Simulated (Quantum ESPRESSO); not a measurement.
# Angle-resolved view of monolayer T-MgBr2, strain -4 %, part 4 of 4

Wanted: the bands by layer, the work function or ionisation potential, and valence spectra of monolayer T-MgBr2, strain -4 %.

Quantum ESPRESSO 7.5; DFT, PBEsol, plane waves, ultrasoft GBRV pseudopotentials, scalar-relativistic.

So far, gap on the k-mesh (eV): step 2 (relaxation) 4.89; step 3 (self-consistent run) 4.89.

### Step 5. Bands by layer (continued)

A(k,E), middle over k along the path and E. Zero: valence-band maximum.

Ten even steps from '_' (0.00 eV⁻¹) to '@' (0.87 eV⁻¹), each cell a mean:
```
@@%%**++**++------..__________..::::::::..________..++%%@@@@
____..::--====::......______......::::--========++**::______
++++++++==::::--..____......______::====--------::__..==++++
________________..::__________..::____::----::..--====..____
____________________::::..::::______________::::..__________
____________________________________________________________
____________________________________________________________
____________________________________________________________
____________________________________________________________
____________________________________________________________
____________________________________________________________
____________________________________________________________
____________________________________________________________
______________________......________________________________
____________........::......::::........____________________
--::::............::..................::::::----::::::::::--
______..____......______________..____....::::::::--::..____
__..::::::::..____________________....______________..::..__
==--::......________________________......____________..--==
..::::::::------====================----::::........::::::..
__________________________________________....::......______
____________________________________________________________
```
Columns: k along the path (Å⁻¹) from 0 to 2.71; rows upwards: E (eV) from -4.77 to 7.65.

Peaks of A(k,E) at the labelled points: for each region the eleven nearest the zero at most, each over 6 % of that point's highest, and the highest may be left out; weight and spread sum the levels within three half widths or 0.3 eV, so near peaks share levels. Peaks of the spectral function, the first 40 of 65 rows:

| point | weight on | E (eV) | A (1/eV) | weight near the peak | rms spread of levels (eV) |
| --- | --- | --- | --- | --- | --- |
| K | total | -3.31 | 4.23 | 1 | 0 |
| K | total | -2.83 | 8.167 | 2 | 0 |
| K | total | -2.29 | 4.199 | 1 | 0 |
| K | total | -1.09 | 7.934 | 2 | 0 |
| K | total | 6.25 | 3.974 | 1 | 0 |
| K | total | 7.57 | 7.879 | 2 | 0 |
| K | top | -3.31 | 1.238 | 0.292 | 0 |
| K | top | -2.83 | 2.414 | 0.59 | 0 |
| K | top | -2.29 | 1.513 | 0.364 | 0 |
| K | top | -1.09 | 2.463 | 0.621 | 0 |
| K | top | 6.25 | 0.906 | 0.228 | 0 |
| K | top | 7.57 | 1.857 | 0.471 | 0 |
| K | middle | -3.31 | 0.438 | 0.103 | 0 |
| K | middle | -2.83 | 1.029 | 0.255 | 0 |
| K | middle | -1.09 | 0.751 | 0.189 | 0 |
| K | middle | 6.25 | 1.336 | 0.337 | 0 |
| K | middle | 7.57 | 2.489 | 0.632 | 0 |
| Γ | total | -3.53 | 3.989 | 1 | 0 |
| Γ | total | -1.07 | 4.103 | 1 | 0 |
| Γ | total | -0.31 | 8.503 | 2 | 0 |
| Γ | total | -0.01 | 8.474 | 4 | 0.152 |
| Γ | total | 4.89 | 3.989 | 1 | 0 |
| Γ | total | 6.05 | 4.093 | 1 | 0 |
| Γ | total | 6.81 | 6.313 | 2 | 0.042 |
| Γ | top | -3.53 | 0.995 | 0.249 | 0 |
| Γ | top | -1.07 | 1.222 | 0.296 | 0 |
| Γ | top | -0.31 | 2.941 | 0.69 | 0 |
| Γ | top | -0.01 | 3.081 | 1.42 | 0.152 |
| Γ | top | 4.89 | 1.159 | 0.291 | 0 |
| Γ | top | 6.05 | 1.252 | 0.308 | 0 |
| Γ | top | 6.85 | 1.573 | 0.461 | 0.039 |
| Γ | middle | -3.53 | 1.037 | 0.261 | 0 |
| Γ | middle | -1.07 | 0.302 | 0.075 | 0 |
| Γ | middle | -0.31 | 0.428 | 0.103 | 0 |
| Γ | middle | -0.01 | 0.249 | 0.158 | 0.144 |
| Γ | middle | 4.89 | 0.55 | 0.139 | 0 |
| Γ | middle | 6.05 | 0.295 | 0.073 | 0 |
| Γ | middle | 6.85 | 0.171 | 0.047 | 0.035 |
| M | total | -3.91 | 4.065 | 1 | 0 |
| M | total | -3.39 | 4.09 | 1 | 0 |

States with weight above 0.08 nearest the zero at K of the zone, within the window kept, -3.9 to 7.7 eV (levels that the program groups as degenerate share a row):

| E (eV) | weight, total | weight, top | weight, middle |
| --- | --- | --- | --- |
| -3.31 | 1.00 | 0.29 | 0.10 |
| -2.83 | 2.00 | 0.59 | 0.26 |
| -2.28 | 1.00 | 0.36 | 0.02 |
| -1.09 | 2.00 | 0.62 | 0.19 |
| 6.25 | 1.00 | 0.23 | 0.34 |
| 7.57 | 2.00 | 0.47 | 0.63 |

States with weight above 0.08 nearest the zero at Γ of the zone, within the window kept, -3.9 to 7.7 eV (levels that the program groups as degenerate share a row):

| E (eV) | weight, total | weight, top | weight, middle |
| --- | --- | --- | --- |
| -3.53 | 1.00 | 0.25 | 0.26 |
| -1.06 | 1.00 | 0.30 | 0.07 |
| -0.30 | 2.00 | 0.69 | 0.10 |
| 0.00 | 2.00 | 0.73 | 0.06 |
| 4.89 | 1.00 | 0.29 | 0.14 |
| 6.05 | 1.00 | 0.31 | 0.07 |
| 6.78 | 1.00 | 0.14 | 0.01 |
| 6.86 | 1.00 | 0.32 | 0.04 |

States with weight above 0.08 nearest the zero at M of the zone, within the window kept, -3.9 to 7.7 eV (levels that the program groups as degenerate share a row):

| E (eV) | weight, total | weight, top | weight, middle |
| --- | --- | --- | --- |
| -3.90 | 1.00 | 0.29 | 0.12 |
| -3.38 | 1.00 | 0.32 | 0.10 |
| -1.70 | 1.00 | 0.29 | 0.14 |
| -1.20 | 1.00 | 0.33 | 0.07 |
| -1.04 | 1.00 | 0.29 | 0.11 |
| -0.61 | 1.00 | 0.37 | 0.02 |
| 5.39 | 1.00 | 0.23 | 0.24 |
| 6.47 | 1.00 | 0.26 | 0.18 |
| 6.70 | 1.00 | 0.25 | 0.23 |

### Step 6. Outcome

* ionisation potential: 7.02 eV
* electron affinity (Kohn–Sham): 2.13 eV

The valence top of monolayer T-MgBr2, strain -4 % lies 7.02 eV below the vacuum and the lowest empty level 2.13 eV. The gap on the path is direct at Γ. The strain counts from the parent's lattice, not from this functional's own. The affinity uses the Kohn–Sham gap, which is too small, so the true affinity is lower and the true ionisation potential usually higher.

Wall times in the study that this comes from, which may hold more runs than are used here (MgBr2, 3 atoms, cutoff 544.2 eV), on shared hosts:

| program | run | level | k-mesh | hardware | wall time |
| --- | --- | --- | --- | --- | --- |
| Quantum ESPRESSO's pw.x | relaxation of atoms | PBEsol+D3(BJ) | 6×6×1 | 4 MPI ranks of Intel Xeon at 2.70GHz | 76 s |
| Quantum ESPRESSO's pw.x | SCF | PBEsol | 12×12×1 | 4 MPI ranks of Intel Xeon at 2.70GHz | 39 s |
| Quantum ESPRESSO's pp.x and average.x | post-processing | PBEsol | 12×12×1 | 1 thread of Intel Xeon at 2.70GHz | 4.2 s |
| Quantum ESPRESSO's pw.x | bands at fixed density | PBEsol | – | 4 MPI ranks of Intel Xeon at 2.70GHz | 74 s |

Each time is that of one step. Some steps read the files of earlier runs, which need not all be listed here.

[Logs are printed without paths, hosts, clocks, repeated set-up lines and the standing remarks that a program may print on its own settings, such as how far it seeks lower states.]

[Hosts, paths, dates, database ids (printed as entryN), source tags and the programs' standing remarks are cut or masked in the printed files.]

[Maps of the electrostatic potential energy from the unnamed code leave out the sawtooth potential of an applied field or a dipole correction, so their vacuum need not be flat; work functions include it.]
